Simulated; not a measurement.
**CeS (Fm-3m): phonon inputs changed**

Wanted: the effect of changed and faulty phonon settings on CeS (Fm-3m).

Method: DFT LDA+U, scalar-relativistic, plane waves, PAW.

This is a report of a sequence of runs, with most program output left out.

### 1. Set-up

The structure is cubic, space group Fm-3m (No. 225). Conventional cell: a = 5.536 Å, b = 5.536 Å, c = 5.536 Å, α = 90.00°, β = 90.00°, γ = 90.00°. Nearest to Ce lie 6 S at 2.77 Å. Nearest to S lie 6 Ce at 2.77 Å. Farther neighbours and most contacts between anions are not listed.

### 2. Zone-centre response

The cell comes from relaxations at this level that are not shown. The zone centre comes first: it holds the modes that light can see, as far as symmetry allows. No field response is asked, since the mesh shows no gap.

Input file input.yaml:

```yaml
crystal:
  lattice:
    - [0.0, 2.7680615378, 2.7680615378]
    - [2.7680615378, 0.0, 2.7680615378]
    - [2.7680615378, 2.7680615378, 0.0]
  atoms:
    - { symbol: Ce, position: [0.0, 0.0, 0.0] }
    - { symbol: S, position: [0.5, 0.5, 0.5] }
kpoints:
  mp_grid: { grid: [16, 16, 16] }
hamiltonian:
  xc: lda
  hubbard: { sites: [{ species: Ce, l: f, u_eff: 5.0 }] }
scf:
  occupations: { method: methfessel_paxton, width: 0.2 }
  convergence: { dr2_threshold: 1.0e-10 }
output:
  eigenvalues: true
phonons:
  method: dfpt
```

Command:

```sh
$ dft run input.yaml --threads 4 --pin off --max-ram 14336MiB --backend cpu --events-out ev --progress --plain --runs-dir out
```

Elapsed: 53 s, on 4 threads of Arm Neoverse V2, shared host; peak memory 1.3 GiB.

This run has no spin polarisation, although Ce can carry a moment.

This step gave:

```
volume per atom                                         : 21.21 Å³
gap on the k-mesh                                       : 0 eV
sum-rule residual before enforcement                    : 3.54e-5 eV/Å²
point group                                             : m-3m
highest optical mode at the zone centre (no LO-TO term) : 297.0 cm⁻¹
lowest optical zone-centre mode                         : 297.0 cm⁻¹
```

Patterns of degenerate modes are one choice out of their space. Modes at Γ, with each element's share of the kinetic energy:

```tsv
mode	frequency (cm⁻¹)	symmetry	Ce %	S %
1	0.0	acoustic	81	19
2	0.0	acoustic	81	19
3	0.0	acoustic	81	19
4	297.0	T1u	19	81
5	297.0	T1u	19	81
6	297.0	T1u	19	81
```

Displacements in mode 6 (297.0 cm⁻¹), the largest set to 1:
```
Ce1  0.00 -0.23  0.01
S2   0.00  1.00 -0.03
```

Before it was imposed, the acoustic sum rule was missed by 3.5e-5 eV/Å². Small misses are needed for a sound result but don't prove that mesh and cutoff are converged. The lowest optical mode is real, 297 cm⁻¹.

### 3. Response at finite wavevector

Stability and thermal properties need the whole zone. Linear response on a 4×4×4 q mesh gives force constants as far as a supercell of that size would.

input.yaml, as its differences from that of step 2:

```diff
@@ -20 +20,8 @@
   method: dfpt
+  qmesh: [4, 4, 4]
+  temperatures: { t_max: 1000, t_step: 50 }
+  qpath:
+    path:
+      - [[0.0, 0.0, 0.0], [0.5, 0.0, 0.5], [0.625, 0.25, 0.625]]
+      - [[0.375, 0.375, 0.75], [0.0, 0.0, 0.0], [0.5, 0.5, 0.5], [0.5, 0.25, 0.75], [0.5, 0.0, 0.5]]
+    npoints: 10
```

Run time: 21 min. Hardware: 4 threads; peak memory 11 GiB.

This step gave:

```
lowest frequency on the path                               : 0 cm⁻¹
highest frequency on the path or at a solved wavevector    : 338.9 cm⁻¹
mean frequency                                             : 209.4 cm⁻¹
Debye temperature (second moment)                          : 435 K
logarithmic mean frequency                                 : 179.4 cm⁻¹
lowest mode on the q mesh (acoustic modes at Γ apart)      : 59.46 cm⁻¹
zero-point energy per atom                                 : 38.94 meV
heat capacity at 300 K                                     : 22.56 J/(mol atoms K)
vibrational entropy at 300 K                               : 29.94 J/(mol atoms K)
edges of the widest gap between branches, on path and mesh : 134.9, 292 cm⁻¹
```

Frequencies (cm⁻¹) solved at each irreducible wavevector; negative means imaginary. Frequencies by wavevector, by row:

```tsv
q in reciprocal lattice units	star	mode 1	mode 2	mode 3	mode 4	mode 5	mode 6
0 0 0	1	0	0	0	297	297	297
0 0 0.25	8	90.1	90.1	105.3	306	312.7	312.7
0 0 -0.5	4	126.4	126.4	134.9	309.3	324.4	324.4
0 0.25 0.25	6	59.5	59.5	128.8	294	294	335.3
0 0.25 -0.5	24	108.2	110.9	116.8	304.4	314.6	332.8
0 0.25 -0.25	12	79.6	124.1	131	293.8	324.1	330.1
0 -0.5 -0.5	3	89.8	89.8	97.1	292.8	292.8	300.3
0.25 -0.5 -0.25	6	95.5	95.5	127	294.6	294.6	338.9
```

Symmetry leaves 8 wavevectors to solve. The lowest mode among them, the acoustic zeros apart, lies at q = (0, 0.25, 0.25) and is real, 59.5 cm⁻¹.

### 4. Test: Raman on, field off

The change under test: Raman on, field off. Against the base run the input also has no q mesh and a cap on SCF iterations.

input.yaml, the sections that differ from step 3:

```yaml
scf:
  occupations: { method: methfessel_paxton, width: 0.2 }
  convergence: { dr2_threshold: 1.0e-10 }
  max_iter: 60
phonons:
  method: dfpt
  raman: true
  dielectric: false
# crystal, kpoints, hamiltonian, output: as in step 3
```

It took 0.02 s on 4 threads; peak memory 0.031 GiB.

The input was rejected at the start.

The program's message: “Error: invalid value for `phonons.raman`: set without dielectric: true under method: dfpt — Raman tensors are formed of the response to a field; remove raman, or set dielectric: true”

The fault put into the input: Raman tensors without the field response.

### 5. Test: listed wavevectors

The change under test: listed wavevectors. Wavevectors can be solved one by one, with no interpolation.

input.yaml, as its differences from that of step 4:

```diff
@@ -16,3 +16,2 @@
   convergence: { dr2_threshold: 1.0e-10 }
-  max_iter: 60
 output:
@@ -21,3 +20,2 @@
   method: dfpt
-  raman: true
-  dielectric: false
+  qpoints: [[0.5, 0, 0], [0.5, 0.5, 0], [0.25, 0, 0]]
```

It took 4.4 min on 4 threads; peak memory 5.6 GiB.

The run was cut off at the time limit after its SCF cycle had converged; no result of it is taken.

The program's message: “Warning: RAYON”

### 6. Test: a typed displacement of 0.0005 Å

The change under test: a typed displacement of 0.0005 Å. A short step drowns in force noise and a long one picks up anharmonic terms. Against the base run the input also has finite displacements, to which this key belongs, in place of linear response, in a 2×2×2 supercell.

input.yaml, the sections that differ from step 5:

```yaml
scf:
  occupations: { method: methfessel_paxton, width: 0.2 }
phonons:
  method: fd
  supercell: [2, 2, 2]
  temperatures: { t_max: 1000, t_step: 50 }
  qpath:
    path:
      - [[0.0, 0.0, 0.0], [0.5, 0.0, 0.5], [0.625, 0.25, 0.625]]
      - [[0.375, 0.375, 0.75], [0.0, 0.0, 0.0], [0.5, 0.5, 0.5], [0.5, 0.25, 0.75], [0.5, 0.0, 0.5]]
    npoints: 10
  amplitude: 0.0005
# crystal, kpoints, hamiltonian, output: as in step 5
```

Run time: 5.9 min. Hardware: 4 threads; peak memory 4.3 GiB.

The run was cut off at the time limit after its SCF cycle had converged; no result of it is taken.

The program's message: “Warning: RAYON”

### 7. Results

| Quantity | Value |
| --- | --- |
| highest optical mode at the zone centre (no LO-TO term), base | 297 cm⁻¹ |
| lowest optical zone-centre mode, base | 297 cm⁻¹ |

In words: With Raman on, field off the run was refused at the start: Raman tensors without the field response. With listed wavevectors the run was stopped at its time limit after 263 s, which says nothing on the setting. With a typed displacement of 0.0005 Å the run was stopped at its time limit after 351 s, which says nothing on the setting. With no gap, or one that is small against the smearing, the frequencies hang on the k mesh and the smearing, most of all near Kohn anomalies. The phonon runs are without spin polarisation, although Ce often carries a moment. Spin-orbit coupling is left out, which can matter for the heavy elements here. A phonon run warned that its eigensolver left some bands unconverged in a pass. These are harmonic frequencies at zero temperature: anharmonic shifts, linewidths and thermal expansion are left out.

[Logs are printed without paths, hosts, clocks, repeated set-up lines and the standing remarks that a program may print on its own settings, such as how far it seeks lower states.]

[Hosts, paths, dates, database ids (printed as entryN), source tags and the programs' standing remarks are cut or masked in the printed files.]
